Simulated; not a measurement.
# Pt_Al (+1) in a 72-atom cell of AlN (P6_3mc), part 2 of 2

Wanted: the geometry of Pt_Al at charge +1 in AlN (P6_3mc), and the states that it brings. We take a cell of 72 host atoms with 1 Al taken out and 1 Pt put in.

Plane-wave PAW DFT, r2SCAN; relaxation and single points of a defect supercell at fixed charge in a uniform background.

So far: Set-up; Relaxation, r2SCAN.

### 3. Levels and charges at this geometry

Level of this step: plane-wave PAW DFT, r2SCAN; single point of a charged defect supercell on the structure relaxed with r2SCAN; PAW set soft_1.

The relaxed structure is kept and the sampling changed to a 2×2×2 shifted mesh. This run also reports how far each state near the gap is spread, and the spin density at the nuclei.

The sampling is now a 2×2×2 shifted mesh.

qp1_M2.point/input.yaml

```yaml
crystal:
  checkpoint: "../qp1_M2.relax.run"
  host: checkpoint
total_charge: 1
basis:
  ecutwfc: 500
  xc_grid: 2
hamiltonian:
  xc: r2scan
  pseudopotentials: { kind: paw, paw: { folder: soft_1 } }
kpoints:
  mp_grid: { grid: [2, 2, 2], shift: [0.5, 0.5, 0.5] }
magnetization:
  spin_polarized: true
  initial_magnetization: 2
  spin_locking: { lock_magnetization: hard }
scf:
  occupations: { method: fermi_dirac, width: 0.01 }
  max_iter: 100
output:
  forces: true
  eigenvalues: true
  charged_corrections:
    epsilon: [4.49, 4.49, 4.72]
    static_epsilon: [8.15, 8.15, 9.65]
    defect_position: [0.444444, 0.555556, 0.499602]
  eigenstates: { localisation: true }
  populations: true
  efg: {}
checkpoint:
  read: "../qp1_M2.relax.run"
  write: "../qp1_M2.point.run"
  compress: false
  write_wavefunctions: false
  write_every: 100000
```

Started as:

```
> dft run input.yaml --threads 4 --pin off --max-ram 7536MiB --backend cpu --events-out ev --progress --plain --runs-dir out
```

Numbers of over 12 decimals in the logs are rounded to 6 here.

Output:

```text
[...]
crystal.checkpoint: the structure is that of <dir>, a `relax` run, at its step 6: its result, under r2scan at a charge of 1 e; 72 atoms read, 0 with a starting moment; crystal.structure_sha256 for this input is
Pt: output.efg is read without spin–orbit coupling, which moves field gradients at and beside such atoms by some per cent and up to a factor of two; PAW files take it under magnetization.noncollinear and magnetization.spin_orbit
[...]
Crystal: 72 atoms, lattice volume = 748.907 Å³
Basis set: ecut = 500 eV, 18913 PW (Γ), exchange–correlation on 144×144×150 points (8 copies of the dense FFT grid, shifted against one another)
Bands: 224, of which v1, the nominal top of the filled ones, is band 151 counted from 1 (150 counted from 0)
Symmetry: 1 space group operations
[...]
k-points: 4 of 8 (time reversal used)
[...]
Stability of the state it starts from, as read at its close in the collinear treatment: not read, because the mixer in use, unlike msr1, does not test its closes by its own steps (another_mixer); its run was given moments
Starting moments: Σ|m| = 2 μB on 72 of 72 sites; this step starts from the density that it was given
[...]
SCF iter   9: F=-45424.104473 eV  HF=-45424.104473 eV  |F-HF|=4.13e-9  |Δ(HF+E_count)|=   3.58e-7  Δρ=1.92e-6 (↑1.82e-6 ↓1.92e-6)  dr2=5.69e-8  dr2_τ=9.51e-10  dr2_m=1.12e-9  M=2.000 μB ∫|m|=2.101 μB  ethr=3.31e-11  ⟨swp⟩=5.5  Hψ=6985  notcnv=0
SCF 1 converged in 9 iterations: F = -45424.104473 eV  dr2 = 5.69e-8
[...]
this state was not tested for a lower state beside it, because the mixer in use, unlike msr1, does not test its closes by its own steps (another_mixer; see scf.mixing.algorithm and scf.lower_state_search)
SCF converged after 9 iterations
Magnetization: 2.0000 μB (152.0000 up, 150.0000 down)
Absolute magnetization: 2.1033 μB (∫|ρ↑−ρ↓|, with the PAW one-centre terms)
[...]
Per-site moments (μB) at R_I (Å): [(5.5679854304675335e-5, 0.777392), (0.00250431, 0.769746), (0.00160481, 0.775135), [... 69 left out ...]
Free energy (F): -45424.104473 eV
[...]
Internal energy: -45424.104473 eV  (E = F + TS)
E sigma→0 (E₀):  -45424.104473 eV
Fermi energy:    8.573866 (↑ 8.573866, ↓ 8.176747) eV
[...]
--- Forces (eV/Å), atoms counted from 1 ---
  atom   1  Al     0.02727648    -0.01442957    -0.02652352
  atom   2  Al     0.07205363     0.00664844     0.03936908
  [... 6 atoms left out ...]
  atom   9  Al     0.02193561    -0.02676826    -0.03066475
  [... 1 atom left out ...]
  atom  11  N     -0.03985802    -0.02278253    -0.03385410
  [... 1 atom left out ...]
  atom  13  Al     0.03685487    -0.01472934    -0.01601995
  [... 20 atoms left out ...]
  atom  34  Pt    -0.02765671     0.01244860     0.00943537
  atom  35  N      0.06976123    -0.03501142     0.03534448
  atom  36  N     -0.04146953     0.02644920     0.05246500
  atom  37  Al     0.01631244    -0.01031069    -0.02800916
  [... 2 atoms left out ...]
  atom  40  N     -0.01363844     0.00361307     0.02090329
  [... 2 atoms left out ...]
  atom  43  N     -0.00601156     0.04621135    -0.03703589
  [... 1 atom left out ...]
  atom  45  Al     0.03016895    -0.02281743    -0.01870179
  [... 27 atoms left out ...]
  max |Σ_I F_I| component: 2.97e-2 eV/Å
--- PAW observables at the nuclei: V_zz in 10²¹ V/m², potentials from the cell's mean, atoms counted from 1 ---
  [... 16 lines on atoms farther from the defect left out ...]
  atom   9  Al V_zz =    +1.319790   η = 0.9303   by run symmetry: allowed
            electrostatic potential = -1231.206079 V   contact ρ = 10108.230497 e/Å³   contact ρ_s (e/Å³): all electrons -0.053233, valence -0.050787
  [... 2 lines on atoms farther from the defect left out ...]
  atom  11  N  V_zz =    +5.915969   η = 0.0224   by run symmetry: allowed
[...]
atom  13  Al V_zz =    +1.244545   η = 0.7620   by run symmetry: allowed
[...]
atom  34  Pt V_zz =   +48.508343   η = 0.0311   by run symmetry: allowed
[...]
atom  35  N  V_zz =    +6.056592   η = 0.0117   by run symmetry: allowed
[...]
atom  36  N  V_zz =    +2.120382   η = 0.0074   by run symmetry: allowed
[...]
atom  37  Al V_zz =    +1.180127   η = 0.7274   by run symmetry: allowed
[...]
atom  40  N  V_zz =    +9.734983   η = 0.0055   by run symmetry: allowed
[...]
atom  43  N  V_zz =    +5.939886   η = 0.0258   by run symmetry: allowed
[...]
atom  45  Al V_zz =    +1.241262   η = 0.7588   by run symmetry: allowed
[...]
F Makov-Payne    = n/a  (the rows are of the electrons' constant alone; dft place-levels tells what screens the charge)
[...]
--- Band table (eV; the first three rows and the last of 8) ---
[...]
[... further k-points left out ...]
--- Löwdin populations: 72 sites ---
  site symbol       q [e]    m [muB]
     0     Al      1.8524     0.0003
     1     Al      1.8737     0.0043
  [... 6 atoms left out ...]
     8     Al      1.8779    -0.0019
  [... 1 atom left out ...]
    10      N      5.9386     0.3268
  [... 1 atom left out ...]
    12     Al      1.8671     0.0019
  [... 20 atoms left out ...]
    33     Pt     16.7679     0.7982
    34      N      5.9305     0.3169
    35      N      6.0353     0.0020
    36     Al      1.8675     0.0021
  [... 2 atoms left out ...]
    39      N      5.8376     0.0231
  [... 2 atoms left out ...]
    42      N      5.9377     0.3243
  [... 1 atom left out ...]
    44     Al      1.8671     0.0019
  [... 27 atoms left out ...]
  spilling = 0.008123 (of n_electrons = 302.000000)
```

It took 3.3 min on 4 threads of Arm Neoverse V1, shared host; peak memory 4.7 GiB; 12 min of CPU time.

The column dr2 measures how far the density is from self-consistency, as an energy; F and HF (Harris–Foulkes) agree once it is small.

Under r2SCAN at a 2×2×2 shifted mesh the largest force component on this structure is 0.09 eV/Å.

States next to the filling edge at the first k-point, on the run's own zero (eigenstates.tsv). The participation number counts the atoms that a state is spread over, of 72; bands count from 0.

```csv
spin,band,energy (eV),occupation,participation,largest share on,share
down,144,6.750,1.00,43.3,N51,0.05
down,145,6.810,1.00,38.8,N7,0.05
down,146,6.862,1.00,38.7,N27,0.05
down,147,6.946,1.00,42.3,N24,0.04
down,148,7.205,1.00,9.1,Pt34,0.28
down,149,7.297,1.00,8.4,Pt34,0.29
down,150,9.053,0.00,4.3,Pt34,0.43
down,151,9.190,0.00,4.6,Pt34,0.40
down,152,9.237,0.00,4.5,Pt34,0.41
down,153,13.225,0.00,65.1,Al1,0.02
down,154,13.261,0.00,60.9,Pt34,0.04
up,146,6.821,1.00,38.7,N56,0.05
up,147,6.896,1.00,33.5,Pt34,0.09
up,148,7.039,1.00,22.1,Pt34,0.15
up,149,7.110,1.00,13.3,Pt34,0.22
up,150,7.970,1.00,5.1,Pt34,0.37
up,151,8.135,1.00,5.4,Pt34,0.35
up,152,8.908,0.00,4.8,Pt34,0.39
up,153,13.005,0.00,28.6,Pt34,0.12
up,154,13.218,0.00,66.2,Al37,0.02
up,155,13.263,0.00,63.0,Al38,0.03
up,156,13.495,0.00,63.1,Al18,0.03
```

Under r2SCAN at the first k-point of a 2×2×2 shifted mesh, the highest filled state is spin up, spread over 5 of 72 atoms, and the lowest empty one, 0.77 eV above it, is spin up, spread over 5 of 72 atoms.

Valence electrons by atom (Löwdin), nearest atoms first, with the excess over far atoms of the same element, which can also hold differences between inequivalent host sites (the log counts sites from 0):

```csv
atom,distance from the centre (Å),electrons,excess
Pt34,0.11,16.768,-
N40,1.92,5.838,-0.225
N11,2.07,5.939,-0.124
N43,2.07,5.938,-0.125
N35,2.09,5.930,-0.132
N36,2.99,6.035,-0.027
Al13,3.10,1.867,0.012
Al45,3.10,1.867,0.012
```

The largest moments in the atoms' spheres: Pt34 0.61, N11 0.21, N43 0.21, N35 0.21, N27 0.03, N59 0.03 μB.

Isotropic hyperfine couplings from the contact spin densities (Fermi contact term with core polarisation, no dipolar part), the largest:

```csv
atom,isotope,distance from the centre (Å),contact spin density (e/Å³),A (MHz)
Pt34,195Pt,0.11,-10.3,-741.8
N11,14N,2.07,0.515,12.3
N43,14N,2.07,0.508,12.2
N35,14N,2.09,0.473,11.3
Al37,27Al,3.10,0.0643,5.5
Al45,27Al,3.10,0.0603,5.2
Al13,27Al,3.10,0.0598,5.2
Al66,27Al,3.15,0.0549,4.7
Al26,27Al,3.16,0.0548,4.7
Al58,27Al,3.16,0.0544,4.7
```

From the caveats of place-levels on the r2SCAN run of this state at a 2×2×2 shifted mesh, each cut to its opening words:

- charge +1 (2 μB): its displacements don't fall off away from the defect: farther atoms stand 0.011 Å off the host's places
- charge +1 (2 μB): flagged: stability check not made

### 4. Summary of results

| Quantity | Value |
| --- | --- |
| charge | +1 |
| total moment | 2.00 μB, locked in the input |
| energy gained in the first finished relaxation of this state as set up | 3.32 eV, from the randomly displaced start |
| largest displacement from the ideal sites | 0.20 Å |
| neighbours of Pt34 | N 2.03, N 2.04, N 2.05, N 2.05, N 2.88, Al 3.03, Al 3.04, Al 3.04 Å |
| correction by place-levels, image charge and alignment (r2SCAN) | 0.58 eV |
| move of Pt34 off its site | 0.11 Å |
| highest filled state at the first k-point | spin up, spread over 5 of 72 atoms |
| lowest empty state at the first k-point | 0.77 eV above it, spin up, spread over 5 of 72 atoms |
| largest moment in an atom's sphere | 0.61 μB on Pt34 |
| largest contact hyperfine coupling | -742 MHz (195Pt, Pt34) |

What this shows: At charge +1 the cell relaxes by 3.32 eV from its start (a figure that depends in part on that start) in its first finished relaxation; after the last one (r2SCAN) atoms stand up to 0.20 Å from the ideal sites; at the first k-point the highest filled state is spread over 5 of 72 atoms and the lowest empty one lies 0.77 eV above it. place-levels (r2SCAN) holds charge +1 at 2 μB (lowest) and 0 μB (0.30 eV over the lowest), and puts (+1/0) at 1.38 eV above the valence top, with a gap of 4.88 eV. The energy fell by 3.324 eV from the randomly displaced start; against the sites as typed, N35 ends farthest off, by 0.20 Å, once the mean shift is taken out. Against a neutral run at the same places, place-levels reads the difference in charge as narrow (1.04 Å where it is widest against the cell, wide from 1.40 Å); the carrier so read can be that of either run. Keep in mind: r2SCAN makes the gap too small and tends to spread out bound carriers; spin–orbit coupling, which can matter with heavy atoms, is left out.

[Logs are printed without paths, hosts, clocks, repeated set-up lines and the standing remarks that a program may print on its own settings, such as how far it seeks lower states.]

[Hosts, paths, dates, database ids (printed as entryN), source tags and the programs' standing remarks are cut or masked in the printed files.]

[A defect's name tells the site on which it was built; relaxed atoms can leave that site.]

[For some hosts the program warned that the k-mesh of the response run may be too coarse for force constants and the static dielectric constant; such warnings are not shown here.]
